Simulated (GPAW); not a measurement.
AlCl3, treated twice.

The cell holds 8 atoms: 2 Al and 6 Cl. Cell: a = 5.910 Å, b = 5.910 Å, c = 13.600 Å, α = 90.0°, β = 90.0°, γ = 120.0°. It derives from AlCl3. Vacuum lies along c.

```
Al Cl
1.0
     5.90995    0.00000    0.00000
    -2.95093    5.12050    0.00000
     0.00000    0.00000   13.60000
Al Cl
2 6
Direct
  0.50825 0.84065 0.50000
  0.84065 0.50825 0.50000
  0.81714 0.17452 0.40349
  0.17437 0.53175 0.59651
  0.53175 0.17437 0.59651
  0.17452 0.81714 0.40349
  0.81547 0.81547 0.59716
  0.53342 0.53342 0.40284
```

The first (GPAW, one-shot HSE06 on LDA, PAW, 3×3×1 mesh, static) moved the gap on the mesh from 5.61 eV to 7.31 eV.

Question: What gap does the second give (GPAW, G0W0 on LDA, PAW, 3×3×1 mesh, 201 bands, screening to 36 eV, full frequency, Hilbert transform)?

8.99 eV, that is +1.68 eV from the first. The hybrid holds a fixed share of exchange, while G0W0 computes the screening of this system.

These stock PAW sets were not made for GW.

In the G0W0 run levels were corrected at 1 k point alone, so a gap called «on the mesh» is the least over those, and an edge elsewhere would be missed.

Measured cost of this study's runs, whether or not they are used above (GPAW, AlCl3, 8 atoms, cutoff 450 eV), all on 8 MPI ranks of Arm Neoverse V2, shared host:

| run | level | k-mesh | bands | screening cutoff | frequencies | wall time |
| --- | --- | --- | --- | --- | --- | --- |
| SCF | LDA | 6×6×1 | – | – | – | 30 s |
| states at fixed density | LDA | 3×3×1 | 444 | – | – | 2.1 min |
| G0W0 | LDA | 3×3×1 | 201 | 36 eV | full frequency | 29 s |
| hybrid levels | HSE06 on LDA | 3×3×1 | – | – | – | 2.8 s |

Each time is that of one step. Some steps read the files of earlier runs, which need not all be listed here.

[Paths, hosts, dates, memory and timing lines, banners, echoed tables and standing remarks are left out of the program output.]

[Logs are printed without paths, hosts, clocks, repeated set-up lines and the standing remarks that a program may print on its own settings, such as how far it seeks lower states.]

[Runs of the session that timed out or met a known fault of the program may be left out.]

[Hosts, paths, dates, database ids (printed as entryN), source tags and the programs' standing remarks are cut or masked in the printed files.]
